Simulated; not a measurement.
# Collinear magnetic orders of EuNi5As3

A self-consistent run ends on one state, which hangs on the start. Several orders of EuNi5As3 are therefore started and their energies compared.

Method: PBEsol with U = 6 eV on Eu f; plane-wave spin-polarised DFT, collinear, default PAW files, self-consistent single point.

## (1) Set-up

It takes space group Cmcm (No. 63, orthorhombic). The conventional cell has a = 3.714 Å, b = 12.100 Å, c = 11.753 Å, α = 90.00°, β = 90.00°, γ = 90.00°. Nearest to Eu lie 7 As at 3.10 to 3.37 Å and 8 Ni at 3.33 to 3.40 Å. Nearest to Ni lie 4 As at 2.26 to 2.42 Å and 5 Ni at 2.47 to 2.79 Å and 2 Eu at 3.33 Å. Ni has 4 As at 2.42 Å and 6 Ni at 2.47 to 2.58 Å nearest. Nearest to Ni lie 4 As at 2.37 to 2.38 Å and 5 Ni at 2.48 to 2.71 Å and 2 Eu at 3.40 Å. Nearest to As lie 7 Ni at 2.26 to 2.42 Å and 1 As at 3.10 Å and 2 Eu at 3.10 Å. Nearest to As lie 8 Ni at 2.36 to 3.25 Å and 3 Eu at 3.26 to 3.37 Å. Farther neighbours are not listed.

## (2) Run 1 (ferro ++++++++++++)

The first start has every moment pointing the same way.

The input, input.yaml:

```yaml
crystal:
  lattice:
    - [1.85679549, -6.0500077401, 0.0]
    - [1.85679549, 6.0500077401, 0.0]
    - [0.0, 0.0, 11.7534372902]
  atoms:
    - { symbol: Eu, position: [0.66325811, 0.33674189, 0.75], spin: 7.0 }
    - { symbol: Eu, position: [0.33674189, 0.66325811, 0.25], spin: 7.0 }
    - { symbol: Ni, position: [0.69345174, 0.30654826, 0.43347675], spin: 1.0 }
    - { symbol: Ni, position: [0.30654826, 0.69345174, 0.93347675], spin: 1.0 }
    - { symbol: Ni, position: [0.5, 0.5, 0.5], spin: 1.0 }
    - { symbol: Ni, position: [0.5, 0.5, 0.0], spin: 1.0 }
    - { symbol: Ni, position: [0.04895923, 0.95104077, 0.14445839], spin: 1.0 }
    - { symbol: Ni, position: [0.95104077, 0.04895923, 0.85554161], spin: 1.0 }
    - { symbol: Ni, position: [0.95104077, 0.04895923, 0.64445839], spin: 1.0 }
    - { symbol: Ni, position: [0.69345174, 0.30654826, 0.06652325], spin: 1.0 }
    - { symbol: Ni, position: [0.30654826, 0.69345174, 0.56652325], spin: 1.0 }
    - { symbol: Ni, position: [0.04895923, 0.95104077, 0.35554161], spin: 1.0 }
    - { symbol: As, position: [0.12108835, 0.87891165, 0.9571622] }
    - { symbol: As, position: [0.61502673, 0.38497327, 0.25] }
    - { symbol: As, position: [0.12108835, 0.87891165, 0.5428378] }
    - { symbol: As, position: [0.87891165, 0.12108835, 0.4571622] }
    - { symbol: As, position: [0.38497327, 0.61502673, 0.75] }
    - { symbol: As, position: [0.87891165, 0.12108835, 0.0428378] }
magnetization:
  spin_polarized: true
kpoints:
  mp_grid: { grid: [10, 10, 4] }
hamiltonian:
  xc: pbesol
  hubbard: { sites: [{ species: Eu, l: f, u_eff: 6.0 }] }
scf:
  occupations: { method: fermi_dirac, width: 0.1 }
  lower_state_search: "off"
checkpoint:
  write: ground.run
  compress: false
  write_wavefunctions: false
  write_every: 100000
```

Launch:

```
$ dft run input.yaml --threads 32 --pin off --max-ram 143360MiB --backend cuda --events-out ev --progress --plain --runs-dir out
```

Numbers of over 12 decimals in the logs are rounded to 6 here.

The log of the run:

```text
Eu: projections on atomic orbitals take those of the free atom [Kr 4d10] 4f7 5s2 5p6 5d0 6s2, of charge +0.00 (hamiltonian.pseudopotentials.projection_atoms); the dataset's partial waves leave at most 1.0e-3 of an orbital's norm unspanned inside its sphere
Ni: projections on atomic orbitals take those of the free atom [Ne] 3s2 3p6 3d8 4s2, of charge +0.00 (hamiltonian.pseudopotentials.projection_atoms); the dataset's partial waves leave at most 1.6e-6 of an orbital's norm unspanned inside its sphere
As: projections on atomic orbitals take those of the free atom [Ar] 3d10 4s2 4p3, of charge +0.00 (hamiltonian.pseudopotentials.projection_atoms); the dataset's partial waves leave at most 1.7e-6 of an orbital's norm unspanned inside its sphere
Engine: dft, aarch64-unknown-linux-gnu
Pseudopotentials: kind: paw
Pseudopotential: Eu, paw, valence charge 17, recommended cutoff 420 eV (normal), Eu.paw
Pseudopotential: Ni, paw, valence charge 18, recommended cutoff 420 eV (normal), Ni.paw
Pseudopotential: As, paw, valence charge 15, recommended cutoff 420 eV (normal), As.paw
Functional definition: PBEsol
  exchange = pbesol_x
  correlation = pbesol_c
device memory: the entry about to start is reckoned to put 28.5 GiB on a device that reports 182.5 GiB free
GPU FFT provider: cuFFT
GPU libraries: cuBLAS 13.8.1, cuFFT 12.4.0, cuSOLVER 12.3.2
GPU matrix products: emulated (plane waves: as basis.precision tells), large ones in fixed point in workspaces of 1.00 GiB
Crystal: 18 atoms, lattice volume = 264.067 Å³
Basis set: ecut = 420 eV, 5173 PW (Γ)
Bands: 197, of which v1, the nominal top of the filled ones, is band 152 counted from 1 (151 counted from 0)
Symmetry: 8 space group operations
Space group: Cmcm (ITA 63), of the structure as read, at distance tolerance 6.4e-5 Å
Magnetic group: BNS 63.457 (UNI 555), of the structure as read, at distance tolerance 6.4e-5 Å
k-points: 93 of 400
Non-local potential: Eu, projectors of the file, l = 0: 3, l = 1: 2, l = 2: 2, l = 3: 3
Non-local potential: Ni, projectors of the file, l = 0: 3, l = 1: 2, l = 2: 3, l = 3: 1
Non-local potential: As, projectors of the file, l = 0: 2, l = 1: 2, l = 2: 3, l = 3: 1
PAW form: soft (Blöchl's): semilocal exchange-correlation on the pseudo side does not see the compensation charge
PAW frozen core: Eu, regenerated for the run's functional, and the local potential with it (the file was generated under x = pbe(κ = 0.804, μ = 0.219515), c = pbe(β = 0.066725))
PAW frozen core: Ni, regenerated for the run's functional, and the local potential with it (the file was generated under x = pbe(κ = 0.804, μ = 0.219515), c = pbe(β = 0.066725))
PAW frozen core: As, regenerated for the run's functional, and the local potential with it (the file was generated under x = pbe(κ = 0.804, μ = 0.219515), c = pbe(β = 0.066725))
PAW one-centre angular grid: Eu, 590 points (default); XC on 64 Gauss nodes
PAW one-centre angular grid: Ni, 590 points (default); XC on 64 Gauss nodes
PAW one-centre angular grid: As, 590 points (default); XC on 64 Gauss nodes
Initial density: superposition of atomic densities (chi_scale 0.1, normalization cell)
Starting moments: Σ|m| = 24 μB on 12 of 18 sites
Initial wavefunctions: pseudopotential atomic-orbital guess
GPU buffer pool allocated for 162000 grid points (all kernels)
GPU transforms: local potential and band sums: pruned to the plane-wave sphere, on 45×45×80
Functional: x = pbesol(κ = 0.804, μ = 0.123457), c = pbesol(β = 0.046)
SCF iter   1: F=—  HF=-104265.408890 eV  |F-HF|=—  |Δ(HF+E_count)|=         —  Δρ=1.79e-1 (↑1.76e-1 ↓1.79e-1)  dr2=3.43e1  dr2_m=6.77e1  M=16.622 μB ∫|m|=17.046 μB  β_m=0.30  ethr=3.10e-3  ⟨swp⟩=5.5  Hψ=118151  notcnv=0  defer=811
preconditioner: auto → Kerker (q_TF=auto, 2.793 Å⁻¹)  [metal: Δε(μ)=0.003 eV  Ē_g=10.216 eV  σ=0.100 eV  W_gap=0.01  n_scr=98 (ndim 8)  ℏωp=28.9 eV  f_vac=0.000  D(μ)=8.02/eV (n_scr^D=56)]
spin=Collinear: Kerker preconditioning applied to the charge; magnetization (m = ρ↑ − ρ↓) channel mixes plain (no charge-response kernel on spin).
SCF iter   2: F=—  HF=-104265.190668 eV  |F-HF|=—  |Δ(HF+E_count)|=   2.18e-1  Δρ=1.29e-1 (↑1.29e-1 ↓1.04e-1)  dr2=3.83e0  dr2_m=3.21e1  M=16.795 μB ∫|m|=17.265 μB  β_m=0.30  ethr=3.10e-3  ⟨swp⟩=3.0  Hψ=64058  notcnv=0  defer=5051
SCF iter   3: F=—  HF=-104265.969447 eV  |F-HF|=—  |Δ(HF+E_count)|=   7.79e-1  Δρ=8.54e-2 (↑8.54e-2 ↓8.10e-2)  dr2=3.68e0  dr2_m=1.62e1  M=16.160 μB ∫|m|=16.605 μB  β_m=0.30  ethr=1.26e-3  ⟨swp⟩=2.7  Hψ=66340  notcnv=0  defer=4920
SCF iter   4: F=—  HF=-104265.897151 eV  |F-HF|=—  |Δ(HF+E_count)|=   7.23e-2  Δρ=5.69e-2 (↑5.37e-2 ↓5.69e-2)  dr2=5.01e-1  dr2_m=7.32e0  M=15.922 μB ∫|m|=16.352 μB  β_m=0.30  ethr=1.21e-3  ⟨swp⟩=2.8  Hψ=54599  notcnv=0  defer=4920
SCF iter   5: F=—  HF=-104266.402351 eV  |F-HF|=—  |Δ(HF+E_count)|=   5.05e-1  Δρ=5.03e-2 (↑5.03e-2 ↓4.09e-2)  dr2=6.11e-1  dr2_m=4.93e0  M=15.790 μB ∫|m|=16.196 μB  β_m=0.30  ethr=1.65e-4  ⟨swp⟩=2.4  Hψ=65274  notcnv=0  defer=4963
SCF iter   6: F=—  HF=-104266.554951 eV  |F-HF|=—  |Δ(HF+E_count)|=   1.53e-1  Δρ=3.64e-2 (↑3.64e-2 ↓2.92e-2)  dr2=1.57e-1  dr2_m=2.60e0  M=15.509 μB ∫|m|=15.898 μB  β_m=0.30  ethr=1.65e-4  ⟨swp⟩=2.3  Hψ=51864  notcnv=0  defer=4963
SCF iter   7: F=—  HF=-104266.592550 eV  |F-HF|=—  |Δ(HF+E_count)|=   3.76e-2  Δρ=2.43e-2 (↑2.43e-2 ↓2.18e-2)  dr2=1.08e-1  dr2_m=1.26e0  M=15.262 μB ∫|m|=15.628 μB  β_m=0.30  ethr=5.18e-5  ⟨swp⟩=2.4  Hψ=61615  notcnv=0  defer=4963
SCF iter   8: F=—  HF=-104266.618739 eV  |F-HF|=—  |Δ(HF+E_count)|=   2.62e-2  Δρ=1.87e-2 (↑1.61e-2 ↓1.87e-2)  dr2=2.95e-2  dr2_m=7.28e-1  M=15.041 μB ∫|m|=15.388 μB  β_m=0.30  ethr=3.56e-5  ⟨swp⟩=2.3  Hψ=62412  notcnv=0  defer=4954
SCF iter   9: F=—  HF=-104266.654312 eV  |F-HF|=—  |Δ(HF+E_count)|=   3.56e-2  Δρ=1.47e-2 (↑1.28e-2 ↓1.47e-2)  dr2=1.74e-2  dr2_m=4.56e-1  M=14.901 μB ∫|m|=15.228 μB  β_m=0.30  ethr=9.71e-6  ⟨swp⟩=1.7  Hψ=42241  notcnv=0  defer=4954
Mixer restart at iter 9: flushing history
spin-set hold released at iteration 9 (site moments contracting): the magnetisation degrees of freedom join the quasi-Newton model from the next iteration; the mixer history was flushed
[...]
SCF iter  14: F=—  HF=-104266.733352 eV  |F-HF|=—  |Δ(HF+E_count)|=   5.03e-3  Δρ=1.35e-3 (↑1.13e-3 ↓1.35e-3)  dr2=1.07e-2  dr2_m=6.65e-4  M=14.155 μB ∫|m|=14.381 μB  β_m=0.49  ethr=2.68e-6  ⟨swp⟩=2.4  Hψ=63312  notcnv=0  defer=4961
SCF iter  15: F=—  HF=-104266.734723 eV  |F-HF|=—  |Δ(HF+E_count)|=   1.37e-3  Δρ=1.43e-3 (↑1.43e-3 ↓1.38e-3)  dr2=1.68e-2  dr2_m=9.96e-5  M=14.134 μB ∫|m|=14.368 μB  β_m=0.35  ethr=2.68e-6  ⟨swp⟩=2.0  Hψ=50296  notcnv=0  defer=4961
SCF iter  16: F=—  HF=-104266.735284 eV  |F-HF|=—  |Δ(HF+E_count)|=   5.61e-4  Δρ=6.52e-4 (↑6.52e-4 ↓5.02e-4)  dr2=2.58e-3  dr2_m=7.63e-5  M=14.127 μB ∫|m|=14.366 μB  β_m=0.39  ethr=2.68e-6  ⟨swp⟩=1.8  Hψ=36223  notcnv=0  defer=4961
SCF iter  17: F=—  HF=-104266.735710 eV  |F-HF|=—  |Δ(HF+E_count)|=   4.26e-4  Δρ=2.15e-4 (↑2.15e-4 ↓1.45e-4)  dr2=2.49e-4  dr2_m=9.74e-6  M=14.122 μB ∫|m|=14.365 μB  β_m=0.60  ethr=8.50e-7  ⟨swp⟩=1.4  Hψ=32376  notcnv=0  defer=4961
SCF iter  18: F=—  HF=-104266.729534 eV  |F-HF|=—  |Δ(HF+E_count)|=   6.18e-3  Δρ=6.43e-5 (↑5.23e-5 ↓6.43e-5)  dr2=2.15e-5  dr2_m=2.53e-6  M=14.120 μB ∫|m|=14.365 μB  β_m=0.80  ethr=8.20e-8  ⟨swp⟩=1.9  Hψ=45108  notcnv=0  defer=4961
SCF iter  19: F=—  HF=-104266.731250 eV  |F-HF|=—  |Δ(HF+E_count)|=   1.72e-3  Δρ=3.73e-5 (↑3.73e-5 ↓2.03e-5)  dr2=6.59e-6  dr2_m=4.13e-7  M=14.119 μB ∫|m|=14.365 μB  β_m=0.75  ethr=7.06e-9  ⟨swp⟩=2.0  Hψ=46414  notcnv=0  defer=4960
SCF iter  20: F=—  HF=-104266.731250 eV  |F-HF|=—  |Δ(HF+E_count)|=   5.15e-7  Δρ=2.07e-5 (↑1.32e-5 ↓2.07e-5)  dr2=2.35e-6  dr2_m=7.07e-8  M=14.119 μB ∫|m|=14.366 μB  β_m=0.67  ethr=2.17e-9  ⟨swp⟩=2.0  Hψ=54605  notcnv=0  defer=4958
SCF iter  21: F=—  HF=-104266.731250 eV  |F-HF|=—  |Δ(HF+E_count)|=   2.20e-8  Δρ=1.97e-5 (↑1.97e-5 ↓1.73e-5)  dr2=2.78e-6  dr2_m=3.25e-8  M=14.119 μB ∫|m|=14.366 μB  β_m=0.51  ethr=7.72e-10  ⟨swp⟩=2.1  Hψ=52321  notcnv=0  defer=4958
SCF iter  22: F=—  HF=-104266.731250 eV  |F-HF|=—  |Δ(HF+E_count)|=   1.53e-7  Δρ=7.60e-6 (↑6.55e-6 ↓7.60e-6)  dr2=3.35e-7  dr2_m=1.12e-8  M=14.119 μB ∫|m|=14.366 μB  β_m=0.56  ethr=7.72e-10  ⟨swp⟩=1.2  Hψ=32169  notcnv=0  defer=4958
SCF iter  23: F=-104266.731249 eV  HF=-104266.731250 eV  |F-HF|=4.71e-8  |Δ(HF+E_count)|=   3.22e-8  Δρ=2.82e-6 (↑2.68e-6 ↓2.82e-6)  dr2=5.17e-8  dr2_m=1.64e-9  M=14.119 μB ∫|m|=14.366 μB  ethr=3.29e-11  ⟨swp⟩=9.6  Hψ=180589  notcnv=0
SCF 1 converged in 23 iterations: F = -104266.731249 eV  dr2 = 5.17e-8
  greatest PAW one-centre occupation: 1.001 electrons in one spin orbital (limit 2), on the Ni atom at site 10 (counted from 0), in its partial waves of l = 1
SCF converged after 23 iterations
Magnetization: 14.1193 μB (159.0597 up, 144.9403 down)
Absolute magnetization: 14.3911 μB (∫|ρ↑−ρ↓|, with the PAW one-centre terms)
Spin contamination: 0.4774 ħ² per cell (⟨S²⟩ above its minimum at these occupations)
Per-site moments (μB) at R_I (Å): [(6.877207, 1.280521), (6.877207, 1.280521), (-0.00181823, 0.932774), (-0.00181823, 0.932774), (0.014901, 0.997527), (0.014901, 0.997527), (-0.00236682, 0.976830), (-0.00236682, 0.976830), (-0.00236682, 0.976830), (-0.00181823, 0.932774), (-0.00181823, 0.932774), (-0.00236682, 0.976830), (-0.00696181, 0.932774), (-0.00966387, 0.971865), (-0.00696181, 0.932774), (-0.00696181, 0.932774), (-0.00966387, 0.971865), (-0.00696181, 0.932774)]
Free energy (F): -104266.731249 eV
Harris-Foulkes:  -104266.731250 eV  (|F-HF|=4.71e-8)
Internal energy: -104266.395887 eV  (E = F + TS)
E sigma→0 (E₀):  -104266.563568 eV
Entropy (-TS):   -0.335363 eV (-18.631 meV/atom)
Fermi energy:    15.965501 eV
--- Per-component energies (eV) ---
  E_band       = -4056.459661
  E_kinetic    = 4187.804687
  E_local      = -54834.024270  (includes V_loc(G=0)·N_el)
  E_nonlocal   = 3365.188859
  E_hartree    = 24820.012670
  E_xc         = -1676.992858
  E_vxc        = -1985.261945  (∫ρ·V_xc dr)
  E_hubbard    = 0.399561  (on-site DFT+U / exact-exchange correction)
  E_vhub       = -40.991231  (the Hubbard potential's part of the band-sum identity)
  E_paw        = -39335.254989  (= ΣΔE_a)
  E_vpaw       = -4389.239452  (= ΣTr[D̂ρ^β])
  E_aug_tail   = 0.005007  (compensation charges beyond the density's cutoff)
  E_ewald      = -40802.479678
  E_core_change = 8.945123  (= ΣΔE_core)
  E_smearing   = -0.335363  (= −TS)
  E_closure    = -0.000000  (closes the sum)
  Σ components = -104266.731249   (vs F -104266.731249, Δ=0.00e0)
Occupation matrices written to <dir>
```

Wall time 11 s (1 × NVIDIA GB200 with 32 threads of Arm Neoverse V2, shared host); peak memory 2.8 GiB; 1.9 min of CPU time.

Site moment by atom:

```csv
atom,site moment (μB)
Eu1,6.88
Eu2,6.88
Ni3,0.00
Ni4,0.00
Ni5,0.01
Ni6,0.01
Ni7,0.00
Ni8,0.00
Ni9,0.00
Ni10,0.00
Ni11,0.00
Ni12,0.00
As13,-0.01
As14,-0.01
As15,-0.01
As16,-0.01
As17,-0.01
As18,-0.01
```

The run ends ferromagnetic, with moments up to 6.88 μB; some typed moments fell under 0.15 μB.

## (3) Order 2, typed as antiferro +−−+−+−−−+++

Now an order with opposed moments, at the same cutoff and smearing.

Changes to input.yaml since step 2:

```diff
@@ -7,10 +7,10 @@
     - { symbol: Eu, position: [0.66325811, 0.33674189, 0.75], spin: 7.0 }
-    - { symbol: Eu, position: [0.33674189, 0.66325811, 0.25], spin: 7.0 }
-    - { symbol: Ni, position: [0.69345174, 0.30654826, 0.43347675], spin: 1.0 }
+    - { symbol: Eu, position: [0.33674189, 0.66325811, 0.25], spin: -7.0 }
+    - { symbol: Ni, position: [0.69345174, 0.30654826, 0.43347675], spin: -1.0 }
     - { symbol: Ni, position: [0.30654826, 0.69345174, 0.93347675], spin: 1.0 }
-    - { symbol: Ni, position: [0.5, 0.5, 0.5], spin: 1.0 }
+    - { symbol: Ni, position: [0.5, 0.5, 0.5], spin: -1.0 }
     - { symbol: Ni, position: [0.5, 0.5, 0.0], spin: 1.0 }
-    - { symbol: Ni, position: [0.04895923, 0.95104077, 0.14445839], spin: 1.0 }
-    - { symbol: Ni, position: [0.95104077, 0.04895923, 0.85554161], spin: 1.0 }
-    - { symbol: Ni, position: [0.95104077, 0.04895923, 0.64445839], spin: 1.0 }
+    - { symbol: Ni, position: [0.04895923, 0.95104077, 0.14445839], spin: -1.0 }
+    - { symbol: Ni, position: [0.95104077, 0.04895923, 0.85554161], spin: -1.0 }
+    - { symbol: Ni, position: [0.95104077, 0.04895923, 0.64445839], spin: -1.0 }
     - { symbol: Ni, position: [0.69345174, 0.30654826, 0.06652325], spin: 1.0 }
```

The log of the run:

```text
[...]
concurrent solve slots: 30 of 32 are kept, ahead of what memory takes: no pass of the eigensolver takes more rounds on 30
[...]
Crystal: 18 atoms, lattice volume = 264.067 Å³
Basis set: ecut = 420 eV, 5173 PW (Γ)
Bands: 197, of which v1, the nominal top of the filled ones, is band 152 counted from 1 (151 counted from 0)
Symmetry: 2 space group operations
[...]
k-points: 117 of 400 (time reversal used)
[...]
Starting moments: Σ|m| = 24 μB on 12 of 18 sites
Starting magnetic order: compensated ferrimagnet; no operation exchanges its spin sublattices
[...]
SCF iter   1: F=—  HF=-104265.550705 eV  |F-HF|=—  |Δ(HF+E_count)|=         —  Δρ=1.77e-1 (↑1.77e-1 ↓1.77e-1)  dr2=3.44e1  dr2_m=6.73e1  M=0.085 μB ∫|m|=17.162 μB  β_m=0.30  ethr=3.10e-3  ⟨swp⟩=4.9  Hψ=142002  notcnv=0  defer=3519
[...]
SCF iter   2: F=—  HF=-104265.232407 eV  |F-HF|=—  |Δ(HF+E_count)|=   3.18e-1  Δρ=1.17e-1 (↑1.17e-1 ↓1.17e-1)  dr2=3.87e0  dr2_m=3.22e1  M=0.104 μB ∫|m|=17.262 μB  β_m=0.30  ethr=3.10e-3  ⟨swp⟩=3.0  Hψ=84616  notcnv=0  defer=7316
[...]
SCF iter   9: F=—  HF=-104266.653782 eV  |F-HF|=—  |Δ(HF+E_count)|=   2.70e-2  Δρ=1.39e-2 (↑1.39e-2 ↓1.38e-2)  dr2=1.82e-2  dr2_m=4.58e-1  M=0.048 μB ∫|m|=15.121 μB  β_m=0.30  ethr=1.33e-5  ⟨swp⟩=2.1  Hψ=55622  notcnv=0  defer=6871
[...]
SCF iter  14: F=—  HF=-104266.734971 eV  |F-HF|=—  |Δ(HF+E_count)|=   3.59e-3  Δρ=1.92e-3 (↑1.92e-3 ↓1.54e-3)  dr2=2.08e-2  dr2_m=1.59e-3  M=0.008 μB ∫|m|=14.389 μB  β_m=0.47  ethr=2.30e-6  ⟨swp⟩=2.3  Hψ=74767  notcnv=0  defer=6896
[...]
SCF iter  26: F=—  HF=-104266.732072 eV  |F-HF|=—  |Δ(HF+E_count)|=   4.44e-9  Δρ=5.77e-6 (↑5.48e-6 ↓5.77e-6)  dr2=2.57e-7  dr2_m=1.05e-8  M=0.000 μB ∫|m|=14.366 μB  β_m=0.41  ethr=6.89e-11  ⟨swp⟩=2.0  Hψ=70842  notcnv=0
[...]
SCF iter  28: F=-104266.732072 eV  HF=-104266.732072 eV  |F-HF|=9.75e-9  |Δ(HF+E_count)|=   4.31e-8  Δρ=1.78e-6 (↑1.78e-6 ↓1.62e-6)  dr2=1.20e-8  dr2_m=4.24e-9  M=0.000 μB ∫|m|=14.366 μB  ethr=3.29e-11  ⟨swp⟩=2.0  Hψ=119294  notcnv=0
SCF 1 converged in 28 iterations: F = -104266.732072 eV  dr2 = 1.20e-8
[...]
SCF converged after 28 iterations
Magnetization: 0.0000 μB (152.0000 up, 152.0000 down)
Absolute magnetization: 14.3837 μB (∫|ρ↑−ρ↓|, with the PAW one-centre terms)
[...]
Per-site moments (μB) at R_I (Å): [(6.877317, 1.280521), (-6.877318, 1.280521), (0.0056867, 0.932774), (-0.0056861, 0.932774), (8.92547340267254e-6, 0.997527), (-7.617066624535053e-6, 0.997527), (0.00957749, 0.976830), (-0.00955772, 0.976830), (-0.00955819, 0.976830), (0.00567139, 0.932774), (-0.00568304, 0.932774), (0.00955381, 0.976830), (-0.00668038, 0.932774), (0.010394, 0.971865), (-0.0066797, 0.932774), (0.0066 [...]
Free energy (F): -104266.732072 eV
[...]
Internal energy: -104266.395754 eV  (E = F + TS)
E sigma→0 (E₀):  -104266.563913 eV
Entropy (-TS):   -0.336318 eV (-18.684 meV/atom)
Fermi energy:    15.965195 eV
[...]
Occupation matrices written to <dir>
```

Run time: 18 s. Hardware: 1 × NVIDIA GB200 with 32 threads; peak memory 3.2 GiB; 4 min of CPU time.

Site moment by atom:

```csv
atom,site moment (μB)
Eu1,6.88
Eu2,-6.88
Ni3,0.01
Ni4,-0.01
Ni5,0.00
Ni6,0.00
Ni7,0.01
Ni8,-0.01
Ni9,-0.01
Ni10,0.01
Ni11,-0.01
Ni12,0.01
As13,-0.01
As14,0.01
As15,-0.01
As16,0.01
As17,-0.01
As18,0.01
```

The run ends antiferromagnetic, with moments up to 6.88 μB; some typed moments fell under 0.15 μB.

## (4) Start 3: antiferro +−+−++−+−−−+

A self-consistent run from these starting moments shows which magnetic state they lead to.

Changes to input.yaml since step 3:

```diff
@@ -8,11 +8,11 @@
     - { symbol: Eu, position: [0.33674189, 0.66325811, 0.25], spin: -7.0 }
-    - { symbol: Ni, position: [0.69345174, 0.30654826, 0.43347675], spin: -1.0 }
-    - { symbol: Ni, position: [0.30654826, 0.69345174, 0.93347675], spin: 1.0 }
-    - { symbol: Ni, position: [0.5, 0.5, 0.5], spin: -1.0 }
+    - { symbol: Ni, position: [0.69345174, 0.30654826, 0.43347675], spin: 1.0 }
+    - { symbol: Ni, position: [0.30654826, 0.69345174, 0.93347675], spin: -1.0 }
+    - { symbol: Ni, position: [0.5, 0.5, 0.5], spin: 1.0 }
     - { symbol: Ni, position: [0.5, 0.5, 0.0], spin: 1.0 }
     - { symbol: Ni, position: [0.04895923, 0.95104077, 0.14445839], spin: -1.0 }
-    - { symbol: Ni, position: [0.95104077, 0.04895923, 0.85554161], spin: -1.0 }
+    - { symbol: Ni, position: [0.95104077, 0.04895923, 0.85554161], spin: 1.0 }
     - { symbol: Ni, position: [0.95104077, 0.04895923, 0.64445839], spin: -1.0 }
-    - { symbol: Ni, position: [0.69345174, 0.30654826, 0.06652325], spin: 1.0 }
-    - { symbol: Ni, position: [0.30654826, 0.69345174, 0.56652325], spin: 1.0 }
+    - { symbol: Ni, position: [0.69345174, 0.30654826, 0.06652325], spin: -1.0 }
+    - { symbol: Ni, position: [0.30654826, 0.69345174, 0.56652325], spin: -1.0 }
     - { symbol: Ni, position: [0.04895923, 0.95104077, 0.35554161], spin: 1.0 }
```

The log of the run:

```text
[...]
Crystal: 18 atoms, lattice volume = 264.067 Å³
Basis set: ecut = 420 eV, 5173 PW (Γ)
Bands: 197, of which v1, the nominal top of the filled ones, is band 152 counted from 1 (151 counted from 0)
Symmetry: 2 space group operations
[...]
k-points: 117 of 400 (time reversal used)
[...]
Free energy (F): -104266.732072 eV
[...]
Internal energy: -104266.395753 eV  (E = F + TS)
E sigma→0 (E₀):  -104266.563913 eV
Entropy (-TS):   -0.336318 eV (-18.684 meV/atom)
Fermi energy:    15.965198 eV
[...]
Occupation matrices written to <dir>
[key lines of the parts left out:]
SCF converged after 29 iterations
Magnetization: -0.0000 μB (152.0000 up, 152.0000 down)
```

Run time: 17 s. Hardware: 1 × NVIDIA GB200 with 32 threads; peak memory 3.2 GiB; 4.1 min of CPU time.

Site moment by atom:

```csv
atom,site moment (μB)
Eu1,6.88
Eu2,-6.88
Ni3,0.01
Ni4,-0.01
Ni5,0.00
Ni6,0.00
Ni7,0.01
Ni8,-0.01
Ni9,-0.01
Ni10,0.01
Ni11,-0.01
Ni12,0.01
As13,-0.01
As14,0.01
As15,-0.01
As16,0.01
As17,-0.01
As18,0.01
```

The run ends antiferromagnetic, with moments up to 6.88 μB; some typed moments fell under 0.15 μB.

(Part 1 of 2 ends here.)

[Logs and program files are shortened in this print: banners, set-up blocks, solver, clock and traceback lines can be left out without a mark of their own.]

[Logs are printed without paths, hosts, clocks, repeated set-up lines and the standing remarks that a program may print on its own settings, such as how far it seeks lower states.]

[Hosts, paths, dates, database ids (printed as entryN), source tags and the programs' standing remarks are cut or masked in the printed files.]

[Where a cell is said to come from a database of computed structures, the database is the Materials Project.]
